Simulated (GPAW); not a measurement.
# Magnetic state of Ba3Mn2O8 from several starts, part 2 of 2

Wanted: the moments of Ba3Mn2O8 and the energy of each order that was tried.

GPAW 26.7.0; PBE with U = 4 eV on Mn d; plane waves with GPAW's PAW setups, scalar-relativistic.

So far. Step 2 (Order 1, typed as ferro ++): After 15 cycles the largest moment stands at 1.93 μB.

## (3) Start 2: antiferro +-

Another pattern of signs weighs the neighbour shells otherwise.

The input, order2.py:

```python
import json
import numpy as np
from ase import Atoms
from ase.parallel import paropen, parprint
from gpaw import GPAW

atoms = Atoms(['Ba', 'Ba', 'Ba', 'Mn', 'Mn', 'O', 'O', 'O', 'O', 'O', 'O', 'O', 'O'],
    cell=[[2.855364, 1.64854517, 7.14794333],
         [-2.855364, 1.64854517, 7.14794333],
         [0.0, -3.29709035, 7.14794333]],
    scaled_positions=[[0.0, 0.0, 0.0],
         [0.20692, 0.20692, 0.20692],
         [0.79308, 0.79308, 0.79308],
         [0.40708, 0.40708, 0.40708],
         [0.59292, 0.59292, 0.59292],
         [0.72713, 0.72713, 0.24188],
         [0.24188, 0.72713, 0.72713],
         [0.72713, 0.24188, 0.72713],
         [0.75812, 0.27287, 0.27287],
         [0.27287, 0.27287, 0.75812],
         [0.27287, 0.75812, 0.27287],
         [0.32914, 0.32914, 0.32914],
         [0.67086, 0.67086, 0.67086]],
    pbc=True,
    magmoms=[0.0, 0.0, 0.0, 4.5, -4.5, 0.0, 0.0, 0.0, 0.0, 0.0, 0.0, 0.0, 0.0])
atoms.calc = GPAW(mode={'name': 'pw', 'ecut': 700},
    xc='PBE',
    kpts={'size': (6, 6, 6), 'gamma': True},
    occupations={'name': 'fermi-dirac', 'width': 0.05},
    convergence={'density': 1e-05, 'energy': 1e-05},
    maxiter=200,
    setups={'Mn': ':d,4.0'},
    symmetry={'tolerance': 1e-4},
    txt='order2.txt')
e = atoms.get_potential_energy(force_consistent=True)
res = {'free_energy': e, 'energy_sigma0': atoms.get_potential_energy(), 'fermi_energy': atoms.calc.get_fermi_level()}
res['moments'] = atoms.get_magnetic_moments().tolist()
res['total'] = atoms.get_magnetic_moment()
parprint('site moments (muB):', np.round(res['moments'], 3))
parprint(f"total moment: {res['total']:.3f} muB")
parprint(f'free energy: {e:.6f} eV')
atoms.calc.write('order2.gpw')
with paropen('results.json', 'w') as f:
    json.dump(res, f)
```

On the command line:

```
$ OMP_NUM_THREADS=1 mpirun -n 4 gpaw python order2.py > order2.log
```

Numbers of over 12 decimals in the logs are rounded to 6 here.

Output:

```text
site moments (muB): [ 0.    -0.005  0.005  1.924 -1.924 -0.002 -0.002 -0.002  0.002  0.002
  0.002 -0.004  0.004]
total moment: 0.000 muB
free energy: -89.461627 eV

--- order2.txt ---
Input parameters:
  mode=PW(ecut=700),
  convergence={'density': 1e-05, 'energy': 1e-05},
  kpts=MonkhorstPack(size=(6, 6, 6), gamma=True),
  maxiter=200,
  occupations=Occupations(name='fermi-dirac', width=0.05),
  setups={'Mn': ':d,4.0'},
  symmetry=Symmetry(tolerance=0.0001),
  xc=XC(name='PBE')

Diagonalizing LCAO Hamiltonian
Converting LCAO to pw mode

           Ba

           O

           Mn
        O      O

        O      O
           OMn

            O

            Ba

            Ba

Atoms  # Å, Bohr magnetons
|    | symbol |         x |         y |         z |    initial magnetic moments |
|----|--------|-----------|-----------|-----------|-----------------------------|
|  0 |     Ba |  0.000000 |  0.000000 |  0.000000 | ( 0.0000,  0.0000,  0.0000) |
|  1 |     Ba |  0.000000 | -0.000000 |  4.437157 | ( 0.0000,  0.0000,  0.0000) |
|  2 |     Ba |  0.000000 | -0.000000 | 17.006673 | ( 0.0000,  0.0000,  0.0000) |
|  3 |     Mn |  0.000000 | -0.000000 |  8.729354 | ( 0.0000,  0.0000,  4.5000) |
|  4 |     Mn | -0.000000 | -0.000000 | 12.714476 | ( 0.0000,  0.0000, -4.5000) |
|  5 |      O |  0.000000 |  1.599913 | 12.123913 | ( 0.0000,  0.0000,  0.0000) |
|  6 |      O | -1.385565 | -0.799957 | 12.123913 | ( 0.0000,  0.0000,  0.0000) |
|  7 |      O |  1.385565 | -0.799957 | 12.123913 | ( 0.0000,  0.0000,  0.0000) |
|  8 |      O |  1.385565 |  0.799957 |  9.319917 | ( 0.0000,  0.0000,  0.0000) |
|  9 |      O | -0.000000 | -1.599913 |  9.319917 | ( 0.0000,  0.0000,  0.0000) |
| 10 |      O | -1.385565 |  0.799957 |  9.319917 | ( 0.0000,  0.0000,  0.0000) |
| 11 |      O |  0.000000 | -0.000000 |  7.058022 | ( 0.0000,  0.0000,  0.0000) |
| 12 |      O | -0.000000 | -0.000000 | 14.385808 | ( 0.0000,  0.0000,  0.0000) |

Unit cell  # Å
| periodic |         x |         y |        z |  lengths |    angles |
|----------|-----------|-----------|----------|----------|-----------|
|      yes |  2.855364 |  1.648545 | 7.147943 | 7.871715 | 42.536786 |
|      yes | -2.855364 |  1.648545 | 7.147943 | 7.871715 | 42.536786 |
|      yes |  0.000000 | -3.297090 | 7.147943 | 7.871715 | 42.536786 |

Number of symmetries: 6

BZ-sampling:
  Number of BZ points: 216
  Number of IBZ points: 32

  Monkhorst-Pack size: [6, 6, 6]
  Monkhorst-Pack shift: [0.083333, 0.083333, 0.083333]

Plane wave coefficients: 8545
Cutoff: 700.0 eV

Spin-components: 2 (collinear spins)
Bands:           69
Projectors:      70
Spin-degeneracy: 1
Datatype:        complex128

Parallelization:
  kpt:    4
  domain: 1
  band:   1

Density:
  Valence electrons: 108.0
  Components: 2
  Grid points: [49 49 49]
  Charge: 0.0  # |e|

Potential:
  Grid points: [49 49 49]

[... setups left out ...]
Reference energy: -743188.522088  # eV

eigensolver:
  PPCG
  Converge bands: occupied
  niter=2

density mixing:
  MSR1-Mixer
  Pratt-step length: 0.05
  Maximum mixing coefficient: 0.75
  Old densities: 10
  SVD Regularization: 0.005
  Good broyden scale: 1.0
  Trust region scale: 1.0
  Backstep threshold: 4.0
  History deletion threshold: 6.0
  Fourier metric: weight=20.0, sigma=0.015

occupation numbers:
  Fermi-Dirac:
    width: 0.0500  # eV

poisson solver:
  ecut: 5600.0  # eV

xc functional:
  name: PBE with 2 nearest neighbor stencil

convergence criteria:
- Maximum integral of absolute [dens]ity change: 1e-05 electrons / valence electron
- Maximum [total energy] change in last 3 cyles: 1e-05 eV / valence electron
- Maximum integral of absolute [eigenst]ate change: 4e-08 eV^2 / valence electron
maximum number of iterations: 200

SCF iterations
|iter     |      energy | eigst |  dens |  magmom |
|---------|-------------|-------|-------|---------|
|iter:   1|       0s |  -94.965650 | +0.44 |       |  +0.0000|
|iter:   2|      28s |  -91.541289 | -0.79 | -0.77 |  -0.0000|
|iter:   3|      57s |  -87.460015 | -0.43 | -0.85 |  -0.0000|
|iter:   4|      85s |  -88.228390 | -1.15 | -1.19 |  -0.0000|
|iter:   5|     114s |  -88.720462 | -1.63 | -1.33 |  +0.0000|
|iter:   6|     142s |  -89.387178 | -1.56 | -1.61 |  +0.0000|
|iter:   7|     171s |  -89.325029 | -1.80 | -1.72 |  -0.0000|
|iter:   8|     199s |  -89.434567 | -2.60 | -1.96 |  -0.0000|
|iter:   9|     228s |  -89.460757 | -2.62 | -2.23 |  +0.0000|
|iter:  10|     257s |  -89.461499 | -3.98 | -2.73 |  +0.0000|
|iter:  11|     286s |  -89.461614c| -4.92 | -3.25 |  +0.0000|
|iter:  12|     314s |  -89.461624c| -5.86 | -3.74 |  -0.0000|
|iter:  13|     343s |  -89.461626c| -6.61 | -4.11 |  +0.0000|
|iter:  14|     372s |  -89.461627c| -7.44c| -4.66 |  +0.0000|
|iter:  15|     385s |  -89.461627c| -7.89c| -5.12c|  +0.0000|

Converged in 15 steps
Energy contributions relative to reference atoms: (reference = -743188.522088)

Energy contributions:
  Kinetic:          97.460004
  Coulomb:        -100.601860
  Zero:              1.646624
  External:          0.000000
  Xc:              -87.966394
  Entropy:          -0.000000
  Spinorbit:         0.000000
  ----------------------------
  Free energy:     -89.461627
  Extrapolated:    -89.461627

dipole moment: (0.000000, 0.000000, -129.691372)  # |e|*Ang

Total magnetic moment: (0.000000, 0.000000, 0.000000)

Local magnetic moments
|        x |        y |         z |
|----------|----------|-----------|
| 0.000000 | 0.000000 |  0.000000 |  # Ba   0
| 0.000000 | 0.000000 | -0.004599 |  # Ba   1
| 0.000000 | 0.000000 |  0.004599 |  # Ba   2
| 0.000000 | 0.000000 |  1.923965 |  # Mn   3
| 0.000000 | 0.000000 | -1.923965 |  # Mn   4
| 0.000000 | 0.000000 | -0.002009 |  # O    5
| 0.000000 | 0.000000 | -0.002009 |  # O    6
| 0.000000 | 0.000000 | -0.002009 |  # O    7
| 0.000000 | 0.000000 |  0.002009 |  # O    8
| 0.000000 | 0.000000 |  0.002009 |  # O    9
| 0.000000 | 0.000000 |  0.002009 |  # O   10
| 0.000000 | 0.000000 | -0.003836 |  # O   11
| 0.000000 | 0.000000 |  0.003836 |  # O   12

Fermi level: 6.750
Eigenvalues  # (at kpt = [0.000, 0.000, 0.000])
| band index |      eig [eV] | occ [0-1] |      eig [eV] | occ [0-1] |
|------------|---------------|-----------|---------------|-----------|
|          0 |       -75.177 |     1.000 |       -75.177 |     1.000 |
|        ... |               |           |               |           |
|         46 |         4.474 |     1.000 |         4.474 |     1.000 |
|         47 |         4.474 |     1.000 |         4.474 |     1.000 |
|         48 |         4.574 |     1.000 |         4.574 |     1.000 |
|         49 |         4.574 |     1.000 |         4.574 |     1.000 |
|         50 |         4.584 |     1.000 |         4.584 |     1.000 |
|         51 |         4.807 |     1.000 |         4.807 |     1.000 |
|         52 |         5.483 |     1.000 |         5.483 |     1.000 |
|         53 |         5.484 |     1.000 |         5.484 |     1.000 |
|         54 |         8.405 |     0.000 |         8.405 |     0.000 |
|         55 |         8.485 |     0.000 |         8.485 |     0.000 |
|         56 |         8.488 |     0.000 |         8.488 |     0.000 |
|         57 |         9.239 |     0.000 |         9.239 |     0.000 |
|         58 |         9.240 |     0.000 |         9.240 |     0.000 |
|         59 |         9.549 |     0.000 |         9.549 |     0.000 |
|         60 |         9.575 |     0.000 |         9.575 |     0.000 |
|         61 |         9.576 |     0.000 |         9.576 |     0.000 |
|        ... |               |           |               |           |
|         68 |        13.211 |     0.000 |        13.211 |     0.000 |

Gap: 2.116 eV
Transition (v -> c):
  (s=0, k=19, n=53, [0.50, 0.00, 0.00]) -> (s=1, k=15, n=54, [0.33, 0.33, -0.17])
Direct/indirect transitions are different
Direct gap: 2.164 eV
Transition at: (s=0->1, k=6, n=53, [0.33, -0.17, -0.17])
```

Run time: 7.2 min. Hardware: 4 MPI ranks of Arm Neoverse V2, shared host; peak memory 2.8 GiB; 29 min of CPU time.

Spin moment in the augmentation sphere by atom:

```csv
atom,spin moment in the augmentation sphere (μB)
Ba1,0.00
Ba2,0.00
Ba3,0.00
Mn4,1.92
Mn5,-1.92
O6,0.00
O7,0.00
O8,0.00
O9,0.00
O10,0.00
O11,0.00
O12,0.00
O13,0.00
```

Read from the output:

```yaml
magnetization: 0 μB
final_state: antiferromagnetic
```

It lies 1.61 meV a seeded atom under the first start, and its largest moment is 1.92 μB against 1.93 μB.

## (4) Start 3: no spin polarisation

A run without seeds gives the energy of the state without moments.

nospin.py is the script of step 3 with these lines changed:

```diff
@@ -23,4 +23,3 @@
          [0.67086, 0.67086, 0.67086]],
-    pbc=True,
-    magmoms=[0.0, 0.0, 0.0, 4.5, -4.5, 0.0, 0.0, 0.0, 0.0, 0.0, 0.0, 0.0, 0.0])
+    pbc=True)
 atoms.calc = GPAW(mode={'name': 'pw', 'ecut': 700},
@@ -33,11 +32,7 @@
     symmetry={'tolerance': 1e-4},
-    txt='order2.txt')
+    txt='nospin.txt')
 e = atoms.get_potential_energy(force_consistent=True)
 res = {'free_energy': e, 'energy_sigma0': atoms.get_potential_energy(), 'fermi_energy': atoms.calc.get_fermi_level()}
-res['moments'] = atoms.get_magnetic_moments().tolist()
-res['total'] = atoms.get_magnetic_moment()
-parprint('site moments (muB):', np.round(res['moments'], 3))
-parprint(f"total moment: {res['total']:.3f} muB")
 parprint(f'free energy: {e:.6f} eV')
-atoms.calc.write('order2.gpw')
+atoms.calc.write('nospin.gpw')
 with paropen('results.json', 'w') as f:
```

On the command line:

```
$ OMP_NUM_THREADS=1 mpirun -n 4 gpaw python nospin.py > nospin.log
```

Output:

```text
free energy: -85.892903 eV

--- nospin.txt ---
Input parameters:
  mode=PW(ecut=700),
  convergence={'density': 1e-05, 'energy': 1e-05},
  kpts=MonkhorstPack(size=(6, 6, 6), gamma=True),
  maxiter=200,
  occupations=Occupations(name='fermi-dirac', width=0.05),
  setups={'Mn': ':d,4.0'},
  symmetry=Symmetry(tolerance=0.0001),
  xc=XC(name='PBE')

Diagonalizing LCAO Hamiltonian
Converting LCAO to pw mode

           Ba

[...]
|        ... |               |           |
|         48 |         4.462 |     2.000 |
|         49 |         4.462 |     2.000 |
|         50 |         4.518 |     2.000 |
|         51 |         4.710 |     2.000 |
[...]
|         61 |         9.500 |     0.000 |
|         62 |        10.633 |     0.000 |
|         63 |        11.029 |     0.000 |
|        ... |               |           |
|         68 |        13.218 |     0.000 |

No gap
No difference between direct/indirect transitions

[key lines of the parts left out:]
Free energy:     -85.892903
Converged in 13 steps
dipole moment: (0.000000, 0.000000, -129.699677)  # |e|*Ang
Fermi level: 6.970
```

It took 3.2 min on 4 MPI ranks; peak memory 2.1 GiB; 13 min of CPU time.

Numbers from this step:

| Item | Value |
| --- | --- |
| final state | non-magnetic (no spin polarisation) |

It lies 1783 meV a seeded atom over the first start.

## (5) Energies of the orders

These are free energies at a smearing of 0.05 eV, so its entropy term is in the differences. They are divided by the number of seeded atoms, so that cells of unlike size compare.

Orders:

```csv
start,final state,typed order kept,energy over the lowest (meV a seeded atom),largest site moment (μB),net moment (μB a primitive cell),mesh matched,CPU time (s)
ferro ++,ferromagnetic,yes,1.607,1.927,4,yes,1794
antiferro +-,antiferromagnetic,yes,0,1.924,0,yes,1726
no spin polarisation,non-magnetic,-,1784,0,0,yes,768.8
```

## (6) Summary of results

```json
{"lowest state found": "antiferromagnetic (typed antiferro +-)", "largest site moment": "1.92 μB", "next state": "ferromagnetic, 1.61 meV a seeded atom higher", "run without spin seeds, over the lowest": "1784 meV a seeded atom"}
```

In words: The lowest state found is antiferromagnetic, reached from the start antiferro +-, with moments up to 1.92 μB. The two lowest states lie so close that the mesh, the functional or spin–orbit coupling could swap them. Under a U a spinless open shell is left with part-filled orbitals, which the U penalises, so its energy is no clean measure of what the moments gain. This is the lowest of 3 finished starts, no proof of the ground state.

[Logs and program files are shortened in this print: banners, set-up blocks, solver, clock and traceback lines can be left out without a mark of their own.]

[Logs are printed without paths, hosts, clocks, repeated set-up lines and the standing remarks that a program may print on its own settings, such as how far it seeks lower states.]

[Hosts, paths, dates, database ids (printed as entryN), source tags and the programs' standing remarks are cut or masked in the printed files.]

[Where a cell is said to come from a database of computed structures, the database is the Materials Project.]
